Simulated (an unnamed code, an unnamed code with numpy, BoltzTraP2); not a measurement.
## CSO: Seebeck coefficient, 600 K against p-type doping, fitted and tested on a withheld row

System: CSO, 1 C, 1 S and 1 O in the cell, space group Cm. Cell as run: a = 4.268, b = 4.268, c = 4.218 Å, angles 99.6, 99.6, 100.2°, 3 atoms. From the study “CSO: band edges, effective masses and transport”.

Method: DFT PBEsol, scalar-relativistic, plane waves, PAW (unnamed code). Settings shared by all rows: cutoff 420 eV. A second conduction valley lies only 0.003 eV higher, about kT at 300 K or less and within the error of the functional, so it shares the electrons and the place of the minimum is not settled. At 300 K and 1e18 cm⁻³ the electrons give a Lorenz number of 2.15e-8 V²/K², against 1.86e-8 for one parabolic band: non-parabolic or further bands raise it, and so does an edge that the interpolation resolves poorly, so the value is rough. Semilocal functionals usually give gaps that are too small, and light masses that are too light along with them.

Boltzmann transport in rigid bands with a constant relaxation time, without phonon drag. Mean of the diagonal.

Results; the value marked ? is withheld:

```csv
p-type doping (cm⁻³),"Seebeck coefficient, 600 K (μV/K)"
1.000e17,1077.7
1.000e18,879.3
3.000e18,?
1.000e19,680.9
3.000e19,586.3
1.000e20,482.6
3.000e20,388.2
1.000e21,285.3
```

**Question.** What Seebeck coefficient, 600 K should the row at p-type doping = 3.000e18 cm⁻³ hold? Fit a suitable law to the other rows.

**Law.** For a non-degenerate semiconductor the Seebeck coefficient moves by (k/e) ln 10 = 198 μV/K for each decade of carriers, a straight line in log10 n. Only rows with |S| over 200 μV/K (a picked bound, near the onset of degeneracy) and past any maximum of |S| are used. In symbols, S = c0 + c1 log10 n, with Seebeck coefficient, 600 K in μV/K.

**Fit.** Least squares on 7 rows: the means are 19.2791 for log10 n and 625.757 for the value; the sums about the means are Sxx = 11.8636 and Sxy = -2351.19. So c1 = Sxy/Sxx = -198.185 and c0 = 625.757 − c1 × 19.2791 = 4446.6.

```
p-type doping (cm⁻³)  log10 n  computed      fit  computed − fit
            1.000e17       17    1077.7  1077.46            0.24
            1.000e18       18     879.3   879.27            0.03
            1.000e19       19     680.9   681.09           -0.19
            3.000e19   19.477     586.3   586.55           -0.25
            1.000e20       20     482.6   482.90           -0.30
            3.000e20   20.477     388.2   388.37           -0.17
            1.000e21       21     285.3   284.72            0.58
```

The slope is -198 μV/K a decade, 100 % of the non-degenerate 198.

**Prediction.** At p-type doping = 3.000e18 cm⁻³, log10 n = 18.477, so the law predicts 784.74 μV/K. The computed value is 784.6 μV/K, 0.14 below the prediction (under 0.1 % of it). The row lies between fitted rows, so this is an interpolation. The miss is smaller than the rms residual of the fit, 0.30.

Wall times in the study that this comes from, which may hold more runs than are used here (unnamed code, PBEsol, CSO, 3 atoms, cutoff 420 eV), all on 2 threads of Intel Xeon Platinum 8488C (Sapphire Rapids), shared host:

| run | k-mesh | dense mesh | runs | wall time |
| --- | --- | --- | --- | --- |
| SCF | 4×4×4 | – | 1 | 1.6 s |
| cell relaxation | 6×6×6 | – | 3 | 24 to 47 s each |
| SCF, dense-mesh levels and bands, from a saved state | 6×6×6 | 10×10×10 | 1 | 10 s |
| SCF and states at listed k-points, from a saved state | 6×6×6 | – | 3 | 3.9 to 10 s each |

[Launcher and loader lines and one remark on files are left out of these logs.]

[Logs are printed without paths, hosts, clocks, repeated set-up lines and the standing remarks that a program may print on its own settings, such as how far it seeks lower states.]

[Hosts, paths, dates, database ids (printed as entryN), source tags and the programs' standing remarks are cut or masked in the printed files.]
